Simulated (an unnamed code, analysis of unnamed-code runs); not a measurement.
# Vibrations at H_O in SiO2 (P3_221)

Aim: the vibrational modes that H_O brings to SiO2 (P3_221) at charge +1. Model: a cell of 72 host atoms with 1 O taken out and 1 H put in, relaxed beforehand.

Calculated with the unnamed code; plane-wave PAW DFT, PBE; finite-displacement force constants among the atoms nearest to a defect, the others at rest; PAW set soft_1.

## Step 1: Starting point

The cell holds 72 atoms: 24 Si, 47 O and 1 H. Its edges and angles: a = 10.042 Å, b = 10.042 Å, c = 11.019 Å, α = 90.0°, β = 90.0°, γ = 120.0°. It derives from SiO2 (space group P3_221). Nearest the centre at fractional (0.293, 0.421, 0.436): H5 at 0.19 Å, Si21 at 1.69 Å, Si11 at 1.72 Å, O25 at 2.43 Å, O15 at 2.55 Å, O17 at 2.57 Å, O4 at 2.61 Å, O27 at 2.62 Å. The cell carries charge +1.

The cell's shortest repeat is 10.0 Å.

## Step 2: Vibrational modes, charge +1

Displacing only the atoms next to the defect is far cheaper than the whole cell and serves for modes that stay there; each atom costs up to six self-consistent solves.

The 9 atoms nearest to the defect's light atom are displaced in turn, the others stay at rest.

phon.qp1/input.yaml

```yaml
crystal:
  lattice:
    - [10.04163817, 0.0, 0.0]
    - [-5.02081909, 8.69631375, 0.0]
    - [0.0, 0.0, 11.01854852]
  atoms:
    - { symbol: Si, position: [-0.00126740953, 0.23395702855, 0.16524195943] }
    - { symbol: Si, position: [0.2626315169, 0.26213342749, -0.00113432786] }
    - { symbol: Si, position: [0.23998566502, -0.00454650114, 0.32814263701] }
    - { symbol: O, position: [0.08016611911, 0.36324272936, 0.27517028987] }
    - { symbol: H, position: [0.29101998107, 0.40576651187, 0.4242151081] }
    - { symbol: O, position: [0.12999423205, 0.20803725389, 0.10327626599] }
    - { symbol: O, position: [0.21311793723, 0.12645071348, 0.39643654413] }
    - { symbol: O, position: [0.42138609381, 0.29224870611, 0.06215738101] }
    - { symbol: O, position: [0.37601850844, 0.07971040347, 0.22916808735] }
    - { symbol: Si, position: [-0.00497705567, 0.24404955911, 0.6671254464] }
    - { symbol: Si, position: [0.25877050763, 0.25093674218, 0.50175792852] }
[... 1 atom line left out ...]
    - { symbol: O, position: [0.08175349273, 0.37553147785, 0.76911101705] }
[... 1 atom line left out ...]
    - { symbol: O, position: [0.12171200801, 0.21876243659, 0.59110945979] }
[... 1 atom line left out ...]
    - { symbol: O, position: [0.41947762842, 0.303629021, 0.56772006855] }
[... 3 atom lines left out ...]
    - { symbol: Si, position: [0.23694908212, 0.50073695722, 0.32691732616] }
[... 3 atom lines left out ...]
    - { symbol: O, position: [0.21368382026, 0.6125801321, 0.41514955177] }
[... 1 atom line left out ...]
    - { symbol: O, position: [0.37696229162, 0.57742809845, 0.23332365007] }
[... 1 atom line left out ...]
    - { symbol: Si, position: [0.26467111417, 0.76148033905, 0.50622894374] }
    - { symbol: Si, position: [0.24072140436, 0.50264617946, 0.83372282962] }
[... 2 atom lines left out ...]
    - { symbol: O, position: [0.12875877004, 0.70850010346, 0.60528259172] }
[... 1 atom line left out ...]
    - { symbol: O, position: [0.42594418747, 0.80188870124, 0.56908565633] }
    - { symbol: O, position: [0.37381490698, 0.5819818835, 0.73008382706] }
    - { symbol: Si, position: [0.50212648254, 0.24048348891, 0.16541934944] }
[... 2 atom lines left out ...]
    - { symbol: O, position: [0.57609668083, 0.37507239073, 0.26854128227] }
[... 4 atom lines left out ...]
    - { symbol: O, position: [0.8700194318, 0.07641771344, 0.22867566265] }
    - { symbol: Si, position: [0.49790312875, 0.23997405185, 0.66851845232] }
    - { symbol: Si, position: [0.75674753636, 0.26368809042, 0.49833298737] }
[... 5 atom lines left out ...]
    - { symbol: O, position: [0.91336478539, 0.29922281998, 0.56846631137] }
[... 1 atom line left out ...]
    - { symbol: Si, position: [0.50466717865, 0.74079970354, 0.16695882539] }
[... 1 atom line left out ...]
    - { symbol: Si, position: [0.73604795001, 0.50300711197, 0.3320236122] }
    - { symbol: O, position: [0.57878852891, 0.87006634601, 0.27281246311] }
[... 1 atom line left out ...]
    - { symbol: O, position: [0.63100394343, 0.70898850714, 0.10294023818] }
    - { symbol: O, position: [0.7045206669, 0.63053461311, 0.39663059729] }
[... 2 atom lines left out ...]
    - { symbol: Si, position: [0.50422916315, 0.74304167149, 0.67013746127] }
    - { symbol: Si, position: [0.76317707869, 0.7644941112, 0.50019296324] }
[... 3 atom lines left out ...]
    - { symbol: O, position: [0.62899340992, 0.71016854105, 0.60282974243] }
[... 2 atom lines left out ...]
    - { symbol: O, position: [0.86947748368, 0.57794231283, 0.72897233074] }
  host:
    repeats: [2, 2, 2]
    atoms:
      - { symbol: Si, position: [0.0, 0.47647467, 0.33333333] }
      - { symbol: Si, position: [0.52352533, 0.52352533, 0.0] }
      # ... 7 more atoms of the perfect host
total_charge: 1
basis:
  ecutwfc: 420
  xc_grid: 2
hamiltonian:
  xc: pbe
  pseudopotentials: { kind: paw, paw: { folder: soft_1 } }
kpoints:
  mp_grid: { grid: [1, 1, 1] }
scf:
  occupations: { method: fermi_dirac, width: 0.01 }
  max_iter: 100
output: {}
checkpoint:
  read: "../qp1.relax_smeared.run"
  write: "../phon.qp1.run"
  compress: false
  write_wavefunctions: false
  write_every: 100000
phonons:
  supercell: [1, 1, 1]
  displaced_sites: [3, 4, 6, 10, 14, 16, 20, 24, 26]
```

The run is started by

```console
> dft run input.yaml --threads 4 --pin off --max-ram 7536MiB --backend cpu --events-out ev --progress --plain --runs-dir out
```

Numbers of over 12 decimals in the logs are rounded to 6 here.

Output:

```text
[... repeated set-up lines and file paths are left out, and long positions are rounded to six places ...]
Engine: dft, aarch64-unknown-linux-gnu
Pseudopotentials: kind: paw
Pseudopotential: Si, paw, valence charge 4, recommended cutoff 420 eV (normal), soft_1/Si.paw
Pseudopotential: O, paw, valence charge 6, recommended cutoff 420 eV (normal), soft_1/O.paw
Pseudopotential: H, paw, valence charge 1, recommended cutoff 420 eV (normal), soft_1/H.paw
Functional definition: PBE
  parameter kappa = 0.804
  parameter beta = 0.066725
  exchange = pbe_x(kappa = kappa, mu = beta*pi^2/3)
  correlation = pbe_c(beta = beta)
Crystal: 72 atoms, lattice volume = 962.197 Å³
Basis set: ecut = 420 eV, 18793 PW (Γ), exchange–correlation on 144×144×150 points (8 copies of the dense FFT grid, shifted against one another)
Bands: 261, of which v1, the nominal top of the filled ones, is band 189 counted from 1 (188 counted from 0)
Symmetry: 1 space group operations
k-points: 1
Non-local potential: Si, projectors of the file, l = 0: 2, l = 1: 2, l = 2: 1
Non-local potential: O, projectors of the file, l = 0: 2, l = 1: 2, l = 2: 1
Non-local potential: H, projectors of the file, l = 0: 2, l = 1: 1
PAW form: soft (Blöchl's): semilocal exchange-correlation on the pseudo side does not see the compensation charge
PAW one-centre angular grid: Si, 110 points (default); XC on 64 Gauss nodes
PAW one-centre angular grid: O, 110 points (default); XC on 64 Gauss nodes
PAW one-centre angular grid: H, 110 points (default); XC on 64 Gauss nodes
Initial density: read from a saved state, or passed on in memory by an earlier SCF of this step, an earlier step, the calling program or the single point that the run made first
Stability of the state it starts from, as read at its close in the unpolarized treatment: not read negative (Ritz values of 1 − χ₀K, real part plus size of imaginary part, from 1.0 to 1.3, by its mixing steps under no symmetry)
Initial wavefunctions: those read from a saved state, or passed on in memory by an earlier step or the calling program
Functional: x = pbe(κ = 0.804, μ = 0.219515), c = pbe(β = 0.066725)
iter 1 solved again at ethr=8.90e-12 eV; its pass at ethr=3.10e-3 eV (dr2=3.37e-8 eV) is discarded
SCF iter   1: F=—  HF=-42028.301555 eV  |F-HF|=—  |Δ(HF+E_count)|=         —  Δρ=2.02e-6  dr2=3.35e-8  ethr=8.90e-12  ⟨swp⟩=3.0  Hψ=730  notcnv=0
preconditioner: auto → Resta (q_TF=auto, 2.335 Å⁻¹)  ε∞=3.0  [insulator: Δε(μ)=4.341 eV  Ē_g=16.504 eV  σ=0.010 eV  W_gap=1.00  n_scr=212 (ndim 8)  ℏωp=23.3 eV  f_vac=0.149  D(μ)=0.00/eV (n_scr^D=0)  ε∞_Penn≈3.0]
SCF iter   2: F=—  HF=-42028.301555 eV  |F-HF|=—  |Δ(HF+E_count)|=  7.13e-10  Δρ=7.00e-7  dr2=5.45e-9  ethr=8.86e-12  ⟨swp⟩=3.0  Hψ=449  notcnv=0
SCF iter   3: F=—  HF=-42028.301555 eV  |F-HF|=—  |Δ(HF+E_count)|=   3.17e-9  Δρ=3.77e-7  dr2=2.09e-9  ethr=1.44e-12  ⟨swp⟩=3.0  Hψ=478  notcnv=0
SCF iter   4: F=—  HF=-42028.301555 eV  |F-HF|=—  |Δ(HF+E_count)|=   2.88e-9  Δρ=9.68e-8  dr2=7.56e-11  ethr=1.00e-12  ⟨swp⟩=2.0  Hψ=330  notcnv=0
SCF iter   5: F=-42028.301555 eV  HF=-42028.301555 eV  |F-HF|=7.28e-12  |Δ(HF+E_count)|=  4.37e-11  Δρ=4.75e-8  dr2=1.54e-11  ethr=1.00e-12  ⟨swp⟩=5.0  Hψ=818  notcnv=0
SCF 1 converged in 5 iterations: F = -42028.301555 eV  dr2 = 1.54e-11
[...]
SCF 2 converged in 8 iterations: F = -42028.301507 eV  dr2 = 5.27e-12
[...]
SCF 3 converged in 6 iterations: F = -42028.301509 eV  dr2 = 1.54e-12
[...]
SCF 4 converged in 8 iterations: F = -42028.301451 eV  dr2 = 4.64e-12
[...]
SCF 5 converged in 5 iterations: F = -42028.301442 eV  dr2 = 3.84e-12
[...]
SCF 6 converged in 9 iterations: F = -42028.301494 eV  dr2 = 1.60e-12
[...]
SCF 7 converged in 6 iterations: F = -42028.301481 eV  dr2 = 1.27e-12
[...]
SCF 8 converged in 9 iterations: F = -42028.301414 eV  dr2 = 2.27e-12
[...]
SCF 9 converged in 5 iterations: F = -42028.301422 eV  dr2 = 3.50e-12
[...]
SCF 10 converged in 8 iterations: F = -42028.301538 eV  dr2 = 3.43e-12
[...]
SCF 11 converged in 6 iterations: F = -42028.301537 eV  dr2 = 2.98e-12
[...]
SCF 12 converged in 8 iterations: F = -42028.301480 eV  dr2 = 4.90e-12
[...]
SCF 13 converged in 6 iterations: F = -42028.301480 eV  dr2 = 1.41e-12
[...]
SCF 14 converged in 9 iterations: F = -42028.301517 eV  dr2 = 1.64e-12
[...]
SCF 51 converged in 5 iterations: F = -42028.301434 eV  dr2 = 3.37e-12
[...]
SCF 52 converged in 9 iterations: F = -42028.301525 eV  dr2 = 1.17e-12
[...]
SCF 53 converged in 6 iterations: F = -42028.301526 eV  dr2 = 1.79e-12
[...]
SCF 54 converged in 9 iterations: F = -42028.301487 eV  dr2 = 1.59e-12
[...]
SCF 55 converged in 6 iterations: F = -42028.301487 eV  dr2 = 1.80e-12
SCF converged after 5 iterations
Free energy (F): -42028.301555 eV
Harris-Foulkes:  -42028.301555 eV  (|F-HF|=7.28e-12)
Internal energy: -42028.301555 eV  (E = F + TS)
E sigma→0 (E₀):  -42028.301555 eV
Fermi energy:    4.120966 eV
--- Per-component energies (eV) ---
  E_band       = -1835.526768
  E_kinetic    = 9132.063898
  E_local      = -24048.170176  (includes V_loc(G=0)·N_el)
  E_nonlocal   = 2978.272614
  E_hartree    = 8857.508382
  E_xc         = -4742.264103
  E_vxc        = -5470.348687  (∫ρ·V_xc dr)
  E_paw        = -19978.498730  (= ΣΔE_a)
  E_vpaw       = -2142.399351  (= ΣTr[D̂ρ^β])
  E_aug_tail   = 0.038184  (compensation charges beyond the density's cutoff)
  E_ewald      = -14227.251623
  E_smearing   = -0.000000  (= −TS)
  E_closure    = -0.000000  (closes the sum)
  E_deformation_potential = 11.122316  (in the stress; not in F)
  Σ components = -42028.301555   (vs F -42028.301555, Δ=0.00e0)
--- Forces (eV/Å), atoms counted from 1 ---
  atom   1  Si     0.00115223    -0.00083147    -0.00080333
  atom   2  Si     0.00075440    -0.00090660     0.00026152
  [... 1 atom left out ...]
  atom   4  O     -0.00044091     0.00173338     0.00264471
  atom   5  H     -0.00193420     0.00121752    -0.00299042
  [... 1 atom left out ...]
  atom   7  O      0.00114052    -0.00010073    -0.00014804
  [... 3 atoms left out ...]
  atom  11  Si    -0.00343244     0.00260420    -0.00032270
  [... 3 atoms left out ...]
  atom  15  O     -0.00166566     0.00018139    -0.00004968
  [... 1 atom left out ...]
  atom  17  O      0.00072251    -0.00017756     0.00002593
  [... 3 atoms left out ...]
  atom  21  Si     0.00117178     0.00036599     0.00000767
  [... 3 atoms left out ...]
  atom  25  O      0.00127446    -0.00315567    -0.00302439
  [... 1 atom left out ...]
  atom  27  O      0.00085154    -0.00043117     0.00020484
  [... 8 atoms left out ...]
  atom  36  O      0.00071157    -0.00059850     0.00008804
  [... 36 atoms left out ...]
  max |Σ_I F_I| component: 8.51e-7 eV/Å
--- Band table (eV) ---
  k-point 0: bands = ["-17.3708", "-17.1664", "-16.9582", "-16.9017", [... 253 left out ...] "13.4187", "13.4836", "13.5316", "13.5614"]
--- Phonons: 54 displaced members + reference (amplitude 0.0025 Å, Σ member SCF iterations 387) ---
  symmetry images taken by strict's conditions (phonons.symmetry_images: auto; settled by no image being taken that strict refuses)
  force constants formed among 9 of 72 sites (O 3, H 4, O 6, Si 10, O 14, O 16, Si 20, O 24, O 26); the other 63 at rest. The modes move the named sites alone.
  the frequencies, the zero-point energy and the sums are of the block with the acoustic sum rule laid on its rows. Row sums over every site: 2.7e-4 eV/Å² at the most
  transpose residual: 2.8e-4 eV/Å²
  largest component of a force at the reference: 3.4e-3 eV/Å on a named site, 2.7e-3 eV/Å on a site at rest
  frequencies among the named sites at Γ of the cell (cm⁻¹): 190.14 198.01 204.81 208.83 216.15 229.58 238.52 266.18 333.06 340.08 346.47 395.19 397.39 460.27 509.23 521.17 550.52 564.87 824.69 946.43 996.80 1066.27 1098.86 1105.33 1128.66 1134.08 1719.23
  unstable modes among the named sites: 0
  frequencies as built, with no sum rule (cm⁻¹): 190.14 198.01 204.81 208.82 216.15 229.58 238.52 266.18 333.06 340.08 346.47 395.19 397.40 460.26 509.23 521.17 550.51 564.87 824.67 946.41 996.80 1066.27 1098.86 1105.33 1128.66 1134.08 1719.22
  zero-point energy: 1.003702 eV/cell   skipped modes (ω ≤ 0): 0
  not written: the harmonic force-constant file, the file of eigenvectors (these modes' are written with the force constants), the density of states and the dispersion, which are of every site
```

The job ended after 4.9 min (4 threads of Arm Neoverse V1, shared host; peak memory 1.1 GiB; 19 min of CPU time).

The column dr2 measures how far the density is from self-consistency, as an energy; F and HF (Harris–Foulkes) agree once it is small.

Frequencies (cm⁻¹): 190, 198, 205, 209, 216, 230, 239, 266, 333, 340, 346, 395, 397, 460, 509, 521, 551, 565, 825, 946, 997, 1066, 1099, 1105, 1129, 1134, 1719.

The highest modes, neighbours within 0.3 cm⁻¹ together, with the atoms that hold the largest share of the mass-weighted motion:

| mode (cm⁻¹) | modes | mostly on | share |
| --- | --- | --- | --- |
| 1719 | 1 | H5 | 0.97 |
| 1134 | 1 | O15 | 0.65 |
| 1129 | 1 | O25 | 0.59 |
| 1105 | 1 | 4 O atoms | 0.70 |
| 1099 | 1 | 5 O atoms | 0.71 |
| 1066 | 1 | 5 O atoms | 0.86 |
| 997 | 1 | 6 O atoms | 0.92 |
| 946 | 1 | H5 | 0.91 |
| 825 | 1 | H5 | 0.92 |
| 565 | 1 | Si21 and 4 O | 0.90 |
| 551 | 1 | Si11 and 4 O | 0.90 |
| 521 | 1 | Si11 | 0.43 |

Displacements in the mode at 1719 cm⁻¹, the longest set to 1:

| atom | x | y | z |
| --- | --- | --- | --- |
| H5 | 0.44 | -0.69 | 0.58 |

The same force constants with one atom's mass changed (harmonic; one of equivalent atoms and modes; a selection: the three modes with most weight on each atom were tried, and rows pass where the shift fits the atom's share). 0.113 u is the muon, whose zero-point motion makes the harmonic value poor.

| atom | mass (u) | new mass (u) | mode (cm⁻¹) | with the new mass (cm⁻¹) | old over new |
| --- | --- | --- | --- | --- | --- |
| H5 | 1.008 | 0.113 | 1719 | 5069 | 0.339 |
| H5 | 1.008 | 0.113 | 946 | 2766 | 0.342 |
| H5 | 1.008 | 2.014 | 1719 | 1250 | 1.375 |
| H5 | 1.008 | 2.014 | 946 | 699 | 1.354 |
| H5 | 1.008 | 2.014 | 825 | 622 | 1.326 |
| H5 | 1.008 | 3.016 | 946 | 615 | 1.538 |
| Si21 | 28.085 | 29.974 | 565 | 559 | 1.011 |
| Si11 | 28.085 | 29.974 | 550 | 544 | 1.012 |
| Si11 | 28.085 | 29.974 | 521 | 514 | 1.013 |
| Si21 | 28.085 | 29.974 | 509 | 501 | 1.016 |
| Si11 | 28.085 | 29.974 | 460 | 454 | 1.013 |
| Si21 | 28.085 | 29.974 | 190 | 188 | 1.012 |

## Step 3: Outcome

| Property | Result |
| --- | --- |
| atoms displaced | 9 |
| highest modes | 1719, 1134, 1129, 1105 cm⁻¹ |
| highest mode lies on | H5, share 0.97 |

What this shows: The highest mode among the displaced atoms lies at 1719 cm⁻¹, with a share of 0.97 on H5. More than 3 % above the host's highest zone-centre mode (1201 cm⁻¹, from a linear-response run of the host's unit cell, which may be at another functional or a lower cutoff, so it is good to some per cent) lie 1719 cm⁻¹ (H5). A mode above the host's spectrum can't spread into the crystal, and holding atoms can only lower the highest mode, so that one is local unless the host has higher modes off the zone centre. In the relaxed cell the nearest neighbours of H5 are Si11 at 1.66 Å, Si21 at 1.69 Å and O7 at 2.53 Å. Deuterium moves the 1719 cm⁻¹ mode to 1250 cm⁻¹, a ratio of 1.375 against √2 = 1.414 for a hydrogen on a fixed wall. These values are harmonic: anharmonicity lowers a free stretch of hydrogen by some per cent, and for hydrogen in a short hydrogen bond or a bridge it is much larger. Limits: harmonic modes at zero temperature, the far atoms held, one cell of 72 atoms sampled at the zone centre, and PBE's own bond lengths, which move frequencies by a few per cent.

[Logs are printed without paths, hosts, clocks, repeated set-up lines and the standing remarks that a program may print on its own settings, such as how far it seeks lower states.]

[Hosts, paths, dates, database ids (printed as entryN), source tags and the programs' standing remarks are cut or masked in the printed files.]

[For some hosts the program warned that the k-mesh of the response run may be too coarse for force constants and the static dielectric constant; such warnings are not shown here.]
